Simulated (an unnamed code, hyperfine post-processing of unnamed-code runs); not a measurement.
# Hyperfine shifts in Fe(OH)2 from spin-polarised DFT

How far does Fe shift the 1H and 17O resonances of Fe(OH)2 at 340 K?

Main program and level: unnamed code; DFT, PBEsol+U, plane-wave PAW, default files (PAW set soft_2), collinear spin, scalar-relativistic.

This is a report of a sequence of runs, with most program output left out.

In doubt: where a d or f shell is part filled, a hybrid can land on a higher state (unnamed code), so the values of those runs are not to be relied on.

## 1. Starting point

It takes space group C2 (No. 5, monoclinic). Conventional cell: a = 5.739 Å, b = 3.302 Å, c = 4.648 Å, α = 90.00°, β = 95.32°, γ = 90.00°. Nearest to Fe lie 6 O at 2.15 to 2.18 Å. O has 1 H at 0.98 Å and 3 Fe at 2.15 to 2.18 Å nearest. Nearest to O lie 1 H at 0.98 Å and 3 Fe at 2.15 to 2.18 Å. H has 1 O at 0.98 Å nearest. H has 1 O at 0.98 Å nearest. Farther neighbours and most contacts between anions are not listed.

The cell is a computed entry of the Materials Project; it need not be the form that is stable at ambient conditions. The run's cell holds 10 atoms, a multiple of the primitive cell, so that one ion can be reversed against another. The atoms were relaxed beforehand at this level of theory at fixed cell, with all moments parallel.

## 2. The ferromagnetic state

The hyperfine field is read from the state with all Fe moments parallel, which stands for the saturated paramagnet. A Hubbard U holds the open shell closer to the ion than the plain functional does, which changes how much spin reaches the ligands.

Contents of input.yaml:

```yaml
crystal:
  lattice:
    - [0.0, -6.60344, 0.0]
    - [-2.869588, 1.65086, 0.0]
    - [0.43084, 0.0, -4.628226]
  atoms:
    - { symbol: Fe, position: [0.0355142321, -5.05469e-05, 2.9896e-06], spin: 4.0 }
    - { symbol: Fe, position: [0.5355142321, -5.05469e-05, 2.9896e-06], spin: 4.0 }
    - { symbol: O, position: [0.195493785, 0.6396963365, 0.7805125918] }
    - { symbol: O, position: [0.695493785, 0.6396963365, 0.7805125918] }
    - { symbol: O, position: [0.3756034466, 0.3602699991, 0.2194955273] }
    - { symbol: O, position: [0.8756034466, 0.3602699991, 0.2194955273] }
    - { symbol: H, position: [0.1945168135, 0.6323721997, 0.5702560603] }
    - { symbol: H, position: [0.6945168135, 0.6323721997, 0.5702560603] }
    - { symbol: H, position: [0.3782792228, 0.3677120115, 0.429732831] }
    - { symbol: H, position: [0.8782792228, 0.3677120115, 0.429732831] }
magnetization:
  spin_polarized: true
kpoints:
  mp_grid: { grid: [4, 7, 5] }
scf:
  lower_state_search: "off"
  occupations: { method: fermi_dirac, width: 0.02 }
hamiltonian:
  xc: pbesol
  hubbard: [{ species: Fe, l: d, u_eff: 5.3 }]
output:
  efg:
    contact_densities: true
    quadrupole_moments_barn: { O: -0.02558, H: 0.00285783 }
  forces: false
  write_density: true
  write_potential: true
  elf: true
  volumetric_format: npy
```

Launch:

```sh
dft run input.yaml --threads 4 --pin off --max-ram 8192MiB --backend cpu --events-out ev --progress --plain --runs-dir out
```

Run time: 39 s. Hardware: 4 threads of Arm Neoverse V1, shared host; peak memory 0.72 GiB; 2.5 min of CPU time.

The cell holds 8.00 μB on 2 Fe, so S = 2.00. The contact field is B = (2μ₀/3) μB ρ_s, 7.769 T for 1 e/Å³, and A_iso = γB/(2πS) sums over all ions. The valence part leaves out the polarisation of the shells that the files keep in the core (H has none; for Li and Na most or all inner electrons count as valence):

| site | atom | atoms in cell | links to Fe | field (T) | valence part (T) | A_iso (MHz) |
| --- | --- | --- | --- | --- | --- | --- |
| H | 7 | 4 | 3 Fe through links of 116 to 122° (3) | 0.0503 | 0.0502 | 1.07 |
| O | 3 | 4 | bonded to 3 Fe at 2.15 to 2.18 Å | 8.98 | 9.70 | -25.9 |

Spin density in the ac plane at fractional y = 0.360, with atoms of O and H within 0.2 Å of it.

Ten even steps from '0' (0.00 e/Å³) to '9' (0.11 e/Å³), each cell a mean:
```
134310000134310000
010100000010100000
000000000000000000
000000000000000000
000000000000000000
000000000000000000
000000000000000000
000000000000000000
000002552000002552
023203993023203993
146410120146410120
156410000156410000
```
Columns run along a (6.6 Å), rows up along c (4.6 Å). Atoms in or near the plane, at fractional coordinates: O at (0.38, 0.22), O at (0.88, 0.22), H at (0.38, 0.43), H at (0.88, 0.43).

## 3. Reversing single moments

Above the ordering point the moments are not free: their couplings set the Weiss constant, which scales every shift. Reversing one ion measures these couplings, and shows at once how much of each shift that ion sends.

Edit input.yaml of step 2 so:

```diff
@@ -6,4 +6,4 @@
   atoms:
-    - { symbol: Fe, position: [0.0355142321, -5.05469e-05, 2.9896e-06], spin: 4.0 }
-    - { symbol: Fe, position: [0.5355142321, -5.05469e-05, 2.9896e-06], spin: 4.0 }
+    - { symbol: Fe, position: [0.0355142321, -5.05469e-05, 2.9896e-06], spin: -3.5 }
+    - { symbol: Fe, position: [0.5355142321, -5.05469e-05, 2.9896e-06], spin: 3.5 }
     - { symbol: O, position: [0.195493785, 0.6396963365, 0.7805125918] }
@@ -31,5 +31 @@
   forces: false
-  write_density: true
-  write_potential: true
-  elf: true
-  volumetric_format: npy
```

Wall time 49 s (4 threads); peak memory 0.74 GiB; 3.2 min of CPU time.

The parallel state has -11200.5400 eV at zero smearing. Each flip reverses one ion with all its periodic images. It gives an energy and, by half the change of the contact field, the share of that set of ions in each shift at 340 K (ppm; atoms of one site can get unlike shares):

| atom reversed | energy (eV) | change (meV) | H | O |
| --- | --- | --- | --- | --- |
| Fe1 | -11200.5415 | -1.5 | 75 / 79 / 120 / 124 | 12000 / 23400 / 23500 |

In mean-field theory Θ = ΔE (S + 1) / (6 S k_B): Θ = -4 K. Couplings between an ion and its own images are missing, and in this cell images lie no farther than 1.2 times the shortest distance between magnetic ions, so couplings that may matter are lost and this Θ is not relied on. Θ = 0 is used for the shifts.

## 4. Cost against result

Spin transfer to the ligands hangs on how far the functional delocalises the open shell, so other levels show how much the fields depend on it.

Contact fields (T) with all moments parallel; times on 4 threads of Arm Neoverse V1, shared host. PBE0 ran on a 3×5×3 mesh, against 4×7×5 for the first row.

| level | moment (μB) | time | H | O |
| --- | --- | --- | --- | --- |
| PBEsol +U Fe 5.3 eV | 8.00 | 39 s | 0.0503 | 8.98 |
| PBEsol +U Fe 2.5 eV | 8.00 | 29 s | 0.0532 | 10.6 |
| PBE0 (in doubt) | 8.00 | 1.8 min | 0.0301 | 10.6 |

## 5. Scaling to the paramagnet

The shift is δ = B · g μB (S + 1) / (3 k_B (T − Θ)) with g = 2; at 340 K and Θ = 0 K one tesla gives 3951 ppm. The anisotropy is a sum over point dipoles on the Fe ions, scaled alike; on atoms bound to Fe, spin in their own p shell adds an anisotropy that this leaves out.

| site | nucleus | δ_iso (ppm) | reduced anisotropy (ppm) | asymmetry |
| --- | --- | --- | --- | --- |
| H | 1H | 199 | 1930 | 0.02 |
| O | 17O | 35500 | -1360 | 0.11 |

The reduced anisotropy is δ_zz − δ_iso, with zz the principal value farthest from δ_iso. The Weiss constant adds its own doubt: exchange couplings from semilocal functionals with a U can miss even their sign, and a Θ lower by 100 K would lower every shift by 23 %.

1H MAS at 7.05 T (300.2 MHz), 40 kHz, 340 K; contact and dipolar shift alone, no orbital or quadrupolar part; lines under 1.5 % of the strongest are left out. Lines of the NMR spectrum (strongest = 100):

| position (ppm) | label | intensity |
| --- | --- | --- |
| -1133.7 | H -10 | 2.1 |
| -1000.4 | H -9 | 6.1 |
| -867.2 | H -8 | 21 |
| -733.9 | H -7 | 63 |
| -600.7 | H -6 | 100 |
| -467.4 | H -5 | 77 |
| -334.2 | H -4 | 59 |
| -200.9 | H -3 | 25 |
| -67.6 | H -2 | 24 |
| 65.6 | H -1 | 30 |
| 198.9 | H centre | 43 |
| 332.1 | H +1 | 25 |
| 465.4 | H +2 | 17 |
| 598.6 | H +3 | 34 |
| 731.9 | H +4 | 24 |
| 865.2 | H +5 | 14 |
| 998.4 | H +6 | 32 |
| 1131.7 | H +7 | 18 |
| 1264.9 | H +8 | 19 |
| 1398.2 | H +9 | 16 |
| 1531.4 | H +10 | 22 |
| 1664.7 | H +11 | 24 |
| 1798.0 | H +12 | 20 |
| 1931.2 | H +13 | 14 |
| 2064.5 | H +14 | 7.9 |
| 2197.7 | H +15 | 3.9 |
| 2331.0 | H +16 | 1.6 |

## 6. A run that failed

One trial run was spoilt on purpose (a lattice typed in bohr).

Edit input.yaml of step 3 so:

```diff
@@ -2,8 +2,8 @@
   lattice:
-    - [0.0, -6.60344, 0.0]
-    - [-2.869588, 1.65086, 0.0]
-    - [0.43084, 0.0, -4.628226]
+    - [0.0, -12.47869292, 0.0]
+    - [-5.42273534, 3.11967323, 0.0]
+    - [0.81416959, 0.0, -8.74607947]
   atoms:
-    - { symbol: Fe, position: [0.0355142321, -5.05469e-05, 2.9896e-06], spin: -3.5 }
-    - { symbol: Fe, position: [0.5355142321, -5.05469e-05, 2.9896e-06], spin: 3.5 }
+    - { symbol: Fe, position: [0.0355142321, -5.05469e-05, 2.9896e-06], spin: 4.0 }
+    - { symbol: Fe, position: [0.5355142321, -5.05469e-05, 2.9896e-06], spin: 4.0 }
     - { symbol: O, position: [0.195493785, 0.6396963365, 0.7805125918] }
@@ -23,2 +23,3 @@
   occupations: { method: fermi_dirac, width: 0.02 }
+  max_iter: 100
 hamiltonian:
@@ -30,2 +31,2 @@
     quadrupole_moments_barn: { O: -0.02558, H: 0.00285783 }
-  forces: false
+  forces: true
```

It took 2.6 min on 4 threads; peak memory 3.2 GiB.

It was cut off at its time limit. It gives no fields.

## 7. Outcome

- spin of Fe: 2.00
- Weiss constant, mean field (rough, not used): -4 K
- 1H contact shift at 340 K, Θ = 0 K: 199 ppm
- 17O contact shift at 340 K, Θ = 0 K: 35500 ppm

In words: At 340 K the Fe moments shift 1H on H by 199 ppm and 17O on O by 35500 ppm, scaled with a pure Curie law. No measured Weiss constant is at hand, and the one from single flips is too rough to scale with, so the shifts are given for a pure Curie law; each 30 K of Θ would move them by about 9 %. Over the levels shown that keep the moment and carry no mark, the field at H runs from 0.0503 T (PBEsol +U Fe 5.3 eV) to 0.0532 T (PBEsol +U Fe 2.5 eV). 1 further run of this session (trial settings, or flips that did not finish) is not shown. All this holds only well above the ordering temperature and the strongest exchange, neither of which is computed. The orbital (chemical) shift and the pseudocontact shift from g anisotropy are not included. The moment is taken as spin only; Fe in this state can carry an orbital part, which raises the real effective moment. For anions bound to the magnetic ion the point-dipole anisotropy lacks the spin in their own p orbitals, and their lines are broad and relax fast. The dipole sum is for a spherical crystallite; bulk susceptibility, which broadens real lines, and quadrupolar couplings are left out.

[Logs are printed without paths, hosts, clocks, repeated set-up lines and the standing remarks that a program may print on its own settings, such as how far it seeks lower states.]

[Hosts, paths, dates, database ids (printed as entryN), source tags and the programs' standing remarks are cut or masked in the printed files.]
